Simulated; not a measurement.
# Ag (Fm-3m): ballistic conductance, part 3 of 4

Wanted: the ballistic conductance of Ag (Fm-3m) along low-index directions, as a figure of merit for narrow wires.

unnamed code; plane-wave DFT, PBE, PAW files; ballistic transport by layer matching (Landauer), zero bias.

So far, lead conductance per cell (G₀): step 3 (current along the normal of (100)) 0.925.

**6. Current along the normal of (210)**

The cell is set up so that its first two vectors span the (210) plane. A perfect crystal passes every channel, so the count of right-moving states at the Fermi level is the result.

This run holds the same structure in another cell (a 2.889 → 5.004 Å, b 2.889 → 4.085 Å, c 7.076 → 2.889 Å, β 90.0 → 106.8°, γ 120.0 → 65.9°).

input.yaml

```yaml
crystal:
  lattice:
    - [5.0036951721, 0.0, 0.0]
    - [1.6678983907, 3.7295341811, 0.0]
    - [-0.8339491953, 0.3729534181, 2.7406367166]
  atoms:
    - { symbol: Ag, position: [0.0, 0.0, 0.0] }
    - { symbol: Ag, position: [0.6666666667, 0.6666666667, 0.3333333333] }
    - { symbol: Ag, position: [0.3333333333, 0.3333333333, 0.6666666667] }
hamiltonian:
  xc: pbe
scf:
  occupations: { method: fermi_dirac, width: 0.05 }
kpoints:
  mp_grid: { grid: [9, 11, 14] }
output:
  transmission: { leads: [[0, 0]], kmesh: [22, 26], e_range: [-1.0, 1.0], de: 0.036 }
```

Run with:

```console
> dft run input.yaml --threads 2 --pin off --max-ram 4096MiB --backend cpu --events-out ev --progress --plain --runs-dir out
```

Numbers of over 12 decimals in the logs are rounded to 6 here.

The program printed:

```text
Warning: crystal.symmetry: narrowed to the stabiliser of the k-point mesh — unitary ops 24 → 6; excluded 18 operations that carry a point of the 9×11×14 mesh (shift [0, 0, 0]) off the mesh (the run samples exactly the mesh kpoints.mp_grid names, as under crystal.symmetry.detect: false, and its converged state has the mesh's symmetry, not the crystal's; ε∞, the Born charges and the force constants of a linear response (`dielectric:` by the response, `phonons.method: dfpt`) are averaged over those of the crystal's operations that the state keeps within a tolerance, where `mesh_tensors`, `unaveraged_element` or `gamma_mean_max_change_ev_ang2` stands beside them; [rest of the remark cut]
Engine: dft, aarch64-unknown-linux-gnu
Pseudopotentials: kind: paw
Pseudopotential: Ag, paw, valence charge 19, recommended cutoff 420 eV (normal), Ag.paw
Functional definition: PBE
  parameter kappa = 0.804
  parameter beta = 0.066725
  exchange = pbe_x(kappa = kappa, mu = beta*pi^2/3)
  correlation = pbe_c(beta = beta)
Crystal: 3 atoms, lattice volume = 51.144 Å³
Basis set: ecut = 420 eV, 1025 PW (Γ)
Bands: 35, of which v1, the nominal top of the filled ones, is band 29 counted from 1 (28 counted from 0)
Symmetry: 6 space group operations
k-points: 694 of 1386
Non-local potential: Ag, projectors of the file, l = 0: 3, l = 1: 2, l = 2: 2, l = 3: 1
PAW form: soft (Blöchl's): semilocal exchange-correlation on the pseudo side does not see the compensation charge
PAW one-centre angular grid: Ag, 590 points (default); XC on 64 Gauss nodes
Initial density: superposition of atomic densities (neutral atoms: chi_scale 0, normalization atom), corrected by the library's trained network
Initial wavefunctions: pseudopotential atomic-orbital guess
Functional: x = pbe(κ = 0.804, μ = 0.219515), c = pbe(β = 0.066725)
SCF iter   1: F=—  HF=-22771.630775 eV  |F-HF|=—  |Δ(HF+E_count)|=         —  Δρ=8.49e-4  dr2=5.49e-5  ethr=1.77e-3  ⟨swp⟩=5.7  Hψ=82735  notcnv=0  defer=259
preconditioner: auto → Kerker (q_TF=auto, 2.778 Å⁻¹)  [metal: Δε(μ)=0.016 eV  Ē_g=11.529 eV  σ=0.050 eV  W_gap=0.08  n_scr=18 (ndim 8)  ℏωp=29.8 eV  f_vac=0.000  D(μ)=0.73/eV (n_scr^D=2)]
SCF iter   2: F=—  HF=-22771.631852 eV  |F-HF|=—  |Δ(HF+E_count)|=   1.08e-3  Δρ=4.81e-4  dr2=2.01e-5  ethr=9.64e-8  ⟨swp⟩=3.0  Hψ=60879  notcnv=0  defer=348
SCF iter   3: F=—  HF=-22771.631974 eV  |F-HF|=—  |Δ(HF+E_count)|=   1.22e-4  Δρ=4.10e-5  dr2=4.25e-7  ethr=3.53e-8  ⟨swp⟩=2.0  Hψ=34829  notcnv=0  defer=348
iter 4 did not close the SCF: its close was put off for the readings that it lacked (scf_convergence_deferred on its scf_iter line)
SCF iter   4: F=-22771.631974 eV  HF=-22771.631974 eV  |F-HF|=7.83e-8  |Δ(HF+E_count)|=   2.19e-7  Δρ=1.82e-5  dr2=7.95e-8  ethr=7.46e-10  ⟨swp⟩=2.2  Hψ=38628  notcnv=0  defer=348
iter 5 did not close the SCF: its close was put off for the readings that it lacked (scf_convergence_deferred on its scf_iter line)
SCF iter   5: F=-22771.631974 eV  HF=-22771.631974 eV  |F-HF|=1.30e-9  |Δ(HF+E_count)|=   8.23e-8  Δρ=4.69e-6  dr2=1.12e-8  ethr=1.40e-10  ⟨swp⟩=2.4  Hψ=33071  notcnv=0  defer=348
SCF iter   6: F=-22771.631974 eV  HF=-22771.631974 eV  |F-HF|=1.31e-10  |Δ(HF+E_count)|=  7.60e-10  Δρ=1.06e-6  dr2=4.86e-10  ethr=1.97e-11  ⟨swp⟩=4.3  Hψ=72914  notcnv=0
SCF 1 converged in 6 iterations: F = -22771.631974 eV  dr2 = 4.86e-10
[...]
transmission: 116 of 1152 steps passed
transmission: 232 of 1152 steps passed
transmission: 348 of 1152 steps passed
transmission: 464 of 1152 steps passed
WARN: the run was ended behind the SCF: a stop after 540 completed steps of the transmission. The result of record stands; what else was asked for is given out only as far as it was finished by then, or is formed of that. The run will not end as completed
SCF converged after 6 iterations
Free energy (F): -22771.631974 eV
Harris-Foulkes:  -22771.631974 eV  (|F-HF|=1.31e-10)
Internal energy: -22771.625888 eV  (E = F + TS)
E sigma→0 (E₀):  -22771.628931 eV
Entropy (-TS):   -0.006086 eV (-2.029 meV/atom)
Fermi energy:    17.386050 eV
--- Per-component energies (eV) ---
  E_band       = -701.899204
  E_kinetic    = 1582.720392
  E_local      = -6580.389225  (includes V_loc(G=0)·N_el)
  E_nonlocal   = 239.599208
  E_hartree    = 2997.843792
  E_xc         = -555.278463
  E_vxc        = -705.639169  (∫ρ·V_xc dr)
  E_paw        = -11705.653761  (= ΣΔE_a)
  E_vpaw       = -1233.879198  (= ΣTr[D̂ρ^β])
  E_aug_tail   = 0.000984  (compensation charges beyond the density's cutoff)
  E_ewald      = -8750.468814
  E_smearing   = -0.006086  (= −TS)
  E_closure    = 0.000000  (closes the sum)
  Σ components = -22771.631974   (vs F -22771.631974, Δ=0.00e0)
--- Band table (eV; the first three rows and the last of 694) ---
  k-point 0: bands = [... 25 lower, 13.6219, 14.1403, 14.1403, 20.5152, 20.5152, 23.1937, 23.1937, 24.8890, ... 2 higher]
  k-point 1: bands = [... 25 lower, 13.6375, 14.1543, 14.2813, 20.0413, 21.2228, 22.8576, 23.7619, 24.7750, ... 2 higher]
  k-point 2: bands = [... 25 lower, 13.6765, 14.2614, 14.4827, 19.7525, 22.1559, 22.8050, 24.5058, 24.7251, ... 2 higher]
  k-point 693: bands = [... 25 lower, 14.2609, 14.3819, 14.5706, 14.7468, 18.7352, 24.8236, 27.4102, 28.0617, ... 2 higher]
Error: SIGTERM received: cancelled by the caller after 540 completed steps of the transmission, in an analysis behind the self-consistent cycle: that cycle's result was reported, and what else the deck asks for behind it is given out only as far as it was finished by then, or is formed of that: a resume of the run directory makes the rest
```

Run time: 39 min. Hardware: 2 threads of Arm Neoverse N1, shared host; peak memory 0.94 GiB.

The run was cut off at the time limit after its SCF cycle had converged; no result of it is taken.

The program's message: “Error: SIGTERM received: cancelled by the caller after 540 completed steps of the transmission, in an analysis behind the self-consistent cycle: that cycle's result was reported, and what else the dec …”

**7. Current along the normal of (221)**

The cell is set up so that its first two vectors span the (221) plane. A perfect crystal passes every channel, so the count of right-moving states at the Fermi level is the result.

System of this step: Ag. It takes space group Fm-3m (No. 225, cubic). Conventional cell: a = 4.085 Å, b = 4.085 Å, c = 4.085 Å, α = 90.00°, β = 90.00°, γ = 90.00°. Nearest to Ag lie 12 Ag at 2.89 Å. built on the (2 2 1) plane.

input.yaml

```yaml
crystal:
  lattice:
    - [2.8888847545, 0.0, 0.0]
    - [0.0, 8.6666542636, 0.0]
    - [0.0, 0.9629615848, 2.7236666667]
  atoms:
    - { symbol: Ag, position: [0.0, 0.0, 0.0] }
    - { symbol: Ag, position: [0.5, 0.25, 0.25] }
    - { symbol: Ag, position: [0.0, 0.5, 0.5] }
    - { symbol: Ag, position: [0.5, 0.75, 0.75] }
hamiltonian:
  xc: pbe
scf:
  occupations: { method: fermi_dirac, width: 0.05 }
kpoints:
  mp_grid: { grid: [14, 5, 14] }
output:
  transmission: { leads: [[0, 0]], kmesh: [32, 12], e_range: [-1.0, 1.0], de: 0.036 }
```

The program printed:

```text
Warning: crystal.symmetry: narrowed to the stabiliser of the k-point mesh — unitary ops 64 → 16; excluded 48 operations that carry a point of the 14×5×14 mesh (shift [0, 0, 0]) off the mesh (the run samples exactly the mesh kpoints.mp_grid names, as under crystal.symmetry.detect: false, and its converged state has the mesh's symmetry, not the crystal's; ε∞, the Born charges and the force constants of a linear response (`dielectric:` by the response, `phonons.method: dfpt`) are averaged over those of the crystal's operations that the state keeps within a tolerance, where `mesh_tensors`, `unaveraged_element` or `gamma_mean_max_change_ev_ang2` stands beside them; [rest of the remark cut]
Engine: dft, aarch64-unknown-linux-gnu
Pseudopotentials: kind: paw
Pseudopotential: Ag, paw, valence charge 19, recommended cutoff 420 eV (normal), Ag.paw
Functional definition: PBE
  parameter kappa = 0.804
  parameter beta = 0.066725
  exchange = pbe_x(kappa = kappa, mu = beta*pi^2/3)
  correlation = pbe_c(beta = beta)
Crystal: 4 atoms, lattice volume = 68.192 Å³
Basis set: ecut = 420 eV, 1359 PW (Γ)
Bands: 46, of which v1, the nominal top of the filled ones, is band 38 counted from 1 (37 counted from 0)
Symmetry: 16 space group operations
k-points: 288 of 980
Non-local potential: Ag, projectors of the file, l = 0: 3, l = 1: 2, l = 2: 2, l = 3: 1
PAW form: soft (Blöchl's): semilocal exchange-correlation on the pseudo side does not see the compensation charge
PAW one-centre angular grid: Ag, 590 points (default); XC on 64 Gauss nodes
Initial density: superposition of atomic densities (neutral atoms: chi_scale 0, normalization atom), corrected by the library's trained network
Initial wavefunctions: pseudopotential atomic-orbital guess
Functional: x = pbe(κ = 0.804, μ = 0.219515), c = pbe(β = 0.066725)
SCF iter   1: F=—  HF=-30362.173001 eV  |F-HF|=—  |Δ(HF+E_count)|=         —  Δρ=8.58e-4  dr2=7.55e-5  ethr=1.77e-3  ⟨swp⟩=5.7  Hψ=42913  notcnv=0  defer=240
preconditioner: auto → Kerker (q_TF=auto, 2.778 Å⁻¹)  [metal: Δε(μ)=0.022 eV  Ē_g=11.214 eV  σ=0.050 eV  W_gap=0.11  n_scr=26 (ndim 8)  ℏωp=29.8 eV  f_vac=0.000  D(μ)=0.96/eV (n_scr^D=4)]
SCF iter   2: F=—  HF=-30362.174566 eV  |F-HF|=—  |Δ(HF+E_count)|=   1.56e-3  Δρ=4.83e-4  dr2=2.56e-5  ethr=9.93e-8  ⟨swp⟩=3.0  Hψ=32505  notcnv=0  defer=418
SCF iter   3: F=—  HF=-30362.174729 eV  |F-HF|=—  |Δ(HF+E_count)|=   1.63e-4  Δρ=4.45e-5  dr2=6.33e-7  ethr=3.37e-8  ⟨swp⟩=2.0  Hψ=18927  notcnv=0  defer=418
SCF iter   4: F=—  HF=-30362.174730 eV  |F-HF|=—  |Δ(HF+E_count)|=   8.42e-7  Δρ=1.61e-5  dr2=1.03e-7  ethr=8.33e-10  ⟨swp⟩=2.1  Hψ=19310  notcnv=0  defer=418
iter 5 did not close the SCF: its close was put off for the readings that it lacked (scf_convergence_deferred on its scf_iter line)
SCF iter   5: F=-30362.174730 eV  HF=-30362.174730 eV  |F-HF|=3.78e-9  |Δ(HF+E_count)|=   7.59e-8  Δρ=3.92e-6  dr2=9.83e-9  ethr=1.36e-10  ⟨swp⟩=2.1  Hψ=18178  notcnv=0  defer=418
SCF iter   6: F=-30362.174730 eV  HF=-30362.174730 eV  |F-HF|=3.27e-11  |Δ(HF+E_count)|=  4.40e-10  Δρ=1.44e-6  dr2=1.02e-9  ethr=1.29e-11  ⟨swp⟩=5.1  Hψ=42818  notcnv=0
SCF 1 converged in 6 iterations: F = -30362.174730 eV  dr2 = 1.02e-9
[...]
transmission: 48 of 476 steps passed
transmission: 96 of 476 steps passed
transmission: 144 of 476 steps passed
```

It took 27 min on 2 threads; peak memory 0.8 GiB.

The run was cut off at the time limit after its SCF cycle had converged; no result of it is taken.

**8. Figures of merit**

This step: plane-wave DFT, PBE, PAW files; ballistic transport by layer matching (Landauer), zero bias; Drude sums at 300 K from the states by energy.

Numbers from this step:

```yaml
neutral_level: -0.06385 eV from the run's Fermi level
dos_at_the_fermi_level: 0.2664 states/eV a cell
dos_at_the_fermi_level_per_atom: 0.2664 states/eV an atom
plasma_energies: 9.138, 9.138, 9.138 eV
r_m_s_fermi_speed: 1429952 m/s
resistivity_x_relaxation_time_principal_values: 5.86e-22, 5.86e-22, 5.86e-22 Ω m s
resistivity_x_relaxation_time: 5.86e-22 Ω m s
```

Conductivity over relaxation time, 300 K, Cartesian axes of the cell (S/(m s)):

```
1706540000000000131072                      0                      0
                     0 1706540000000000131072                      0
                     0                      0 1706540000000000131072
```

The density of states, thermal kernel of 300 K by energy, zero at the neutral level; read off at these points:

```
energy (eV)  density of states, thermal kernel of 300 K (states/eV a cell)
      -1.50                                                          0.225
      -1.40                                                          0.227
      -1.35                                                          0.228
      -1.25                                                          0.230
      -1.20                                                          0.231
      -1.10                                                          0.233
      -1.00                                                          0.236
      -0.95                                                          0.237
      -0.85                                                          0.240
      -0.75                                                          0.244
      -0.70                                                          0.246
      -0.60                                                          0.250
      -0.55                                                          0.253
      -0.45                                                          0.262
      -0.35                                                          0.266
      -0.30                                                          0.266
      -0.20                                                          0.266
      -0.10                                                          0.266
      -0.05                                                          0.266
       0.00                                                          0.266
       0.05                                                          0.266
       0.10                                                          0.266
       0.20                                                          0.266
       0.30                                                          0.265
       0.35                                                          0.265
       0.45                                                          0.265
       0.55                                                          0.264
       0.60                                                          0.264
       0.70                                                          0.263
       0.75                                                          0.262
       0.85                                                          0.262
       0.95                                                          0.261
       1.00                                                          0.261
       1.10                                                          0.260
       1.20                                                          0.259
       1.25                                                          0.259
       1.35                                                          0.259
       1.40                                                          0.260
       1.50                                                          0.262
```

Squared plasma energy, xx = yy = zz against chemical potential, zero at the neutral level:

```
chemical potential (eV)  squared plasma energy, xx = yy = zz (eV²)
                  -1.50                                       55.6
                  -1.40                                       57.7
                  -1.35                                       58.7
                  -1.25                                       60.8
                  -1.20                                       61.9
                  -1.10                                       63.9
                  -1.00                                       66.0
                  -0.95                                       67.0
                  -0.85                                       69.0
                  -0.75                                       71.0
                  -0.70                                       72.0
                  -0.60                                       73.9
                  -0.55                                       74.8
                  -0.45                                       76.6
                  -0.35                                       78.3
                  -0.30                                       79.1
                  -0.20                                       80.7
                  -0.10                                       82.1
                  -0.05                                       82.8
                   0.00                                       83.5
                   0.05                                       84.1
                   0.10                                       84.8
                   0.20                                       86.0
                   0.30                                       87.0
                   0.35                                       87.6
                   0.45                                       88.5
                   0.55                                       89.4
                   0.60                                       89.8
                   0.70                                       90.5
                   0.75                                       90.9
                   0.85                                       91.5
                   0.95                                       92.0
                   1.00                                       92.3
                   1.10                                       92.6
                   1.20                                       92.9
                   1.25                                       93.0
                   1.35                                       93.2
                   1.40                                       93.2
                   1.50                                       93.1
```

The last column is rho x lambda for a spherical Fermi surface alone. Sharvin, by row:

```
   run  G per area (S/m²)  0.75 / (G per area) (Ω m²)
hkl100            8.58e14                    8.74e-16
hkl110            9.01e14                    8.32e-16
hkl111            8.65e14                    8.67e-16
```

**9. Transmission mesh of span 20 Å**

This rung of the mesh ladder takes 8×8 points.

This step: plane-wave DFT, PBE, PAW files; ballistic transport by layer matching (Landauer), zero bias.

System of this step: Ag. It takes space group Fm-3m (No. 225, cubic). Conventional cell: a = 4.085 Å, b = 4.085 Å, c = 4.085 Å, α = 90.00°, β = 90.00°, γ = 90.00°. Nearest to Ag lie 12 Ag at 2.89 Å. built on the (1 1 1) plane.

input.yaml

```yaml
crystal:
  lattice:
    - [2.8888847545, 0.0, 0.0]
    - [-1.4444423773, 2.501847586, 0.0]
    - [0.0, 0.0, 7.0762935743]
  atoms:
    - { symbol: Ag, position: [0.0, 0.0, 0.0] }
    - { symbol: Ag, position: [0.3333333333, 0.6666666667, 0.3333333333] }
    - { symbol: Ag, position: [0.6666666667, 0.3333333333, 0.6666666667] }
hamiltonian:
  xc: pbe
scf:
  occupations: { method: fermi_dirac, width: 0.05 }
kpoints:
  mp_grid: { grid: [16, 16, 6] }
output:
  transmission: { leads: [[0, 0]], kmesh: [8, 8], e_range: [-0.27, 0.27], de: 0.036 }
```

The program printed:

```text
[...]
Crystal: 3 atoms, lattice volume = 51.144 Å³
Basis set: ecut = 420 eV, 995 PW (Γ)
Bands: 35, of which v1, the nominal top of the filled ones, is band 29 counted from 1 (28 counted from 0)
Symmetry: 36 space group operations
[...]
k-points: 162 of 1536
[...]
SCF iter   1: F=—  HF=-22771.632730 eV  |F-HF|=—  |Δ(HF+E_count)|=         —  Δρ=8.66e-4  dr2=6.72e-5  ethr=1.77e-3  ⟨swp⟩=5.7  Hψ=19426  notcnv=0  defer=47
[...]
SCF iter   6: F=-22771.633942 eV  HF=-22771.633942 eV  |F-HF|=3.31e-10  |Δ(HF+E_count)|=  8.59e-10  Δρ=1.40e-6  dr2=6.96e-10  ethr=3.19e-11  ⟨swp⟩=4.3  Hψ=16763  notcnv=0
SCF 1 converged in 6 iterations: F = -22771.633942 eV  dr2 = 6.96e-10
[...]
transmission: 9 of 90 steps passed
transmission: 18 of 90 steps passed
[...]
transmission: 90 of 90 steps passed
SCF converged after 6 iterations
Free energy (F): -22771.633942 eV
[...]
Internal energy: -22771.627317 eV  (E = F + TS)
E sigma→0 (E₀):  -22771.630630 eV
Entropy (-TS):   -0.006625 eV (-2.208 meV/atom)
Fermi energy:    17.395549 eV
[...]
--- Band table (eV; the first three rows and the last of 162) ---
  k-point 0: bands = [... 25 lower, 14.0429, 14.0429, 14.0429, 14.0430, 14.0430, 25.3361, 25.3361, 33.2429, ... 2 higher]
  k-point 1: bands = [... 25 lower, 13.8365, 13.8365, 14.2359, 14.2359, 15.1900, 23.3826, 27.4291, 32.8616, ... 2 higher]
  k-point 2: bands = [... 25 lower, 13.6721, 13.6721, 14.3713, 14.3713, 16.3497, 21.7459, 29.5662, 32.6089, ... 2 higher]
  k-point 161: bands = [... 25 lower, 14.3569, 14.4506, 20.2252, 20.2252, 21.7497, 22.0979, 22.1195, 22.1195, ... 2 higher]
--- Transmission ---
  basis      : 61 plane waves across, 9 finite elements along
  points     : 10, standing for a mesh of 8 x 8
[...]
crystal 0  : Ag3, at the sites [0, 0], period 7.0763 Å: whole cells are its period
[...]
filled         : 80.0 meV over the level at which it is neutral
    channels       : 8.906250e-1 a spin
[...]
slowest decay  : 0.1088 /Å at (0.0000, 0.0000)
```

Run time: 18 s. Hardware: 2 threads; peak memory 0.44 GiB; 34 s of CPU time.

The run finished with changed settings (output.transmission.kmesh = [8, 8]); it serves as a test.

(Continued in part 4 of 4.)

[Logs are printed without paths, hosts, clocks, repeated set-up lines and the standing remarks that a program may print on its own settings, such as how far it seeks lower states.]

[Hosts, paths, dates, database ids (printed as entryN), source tags and the programs' standing remarks are cut or masked in the printed files.]
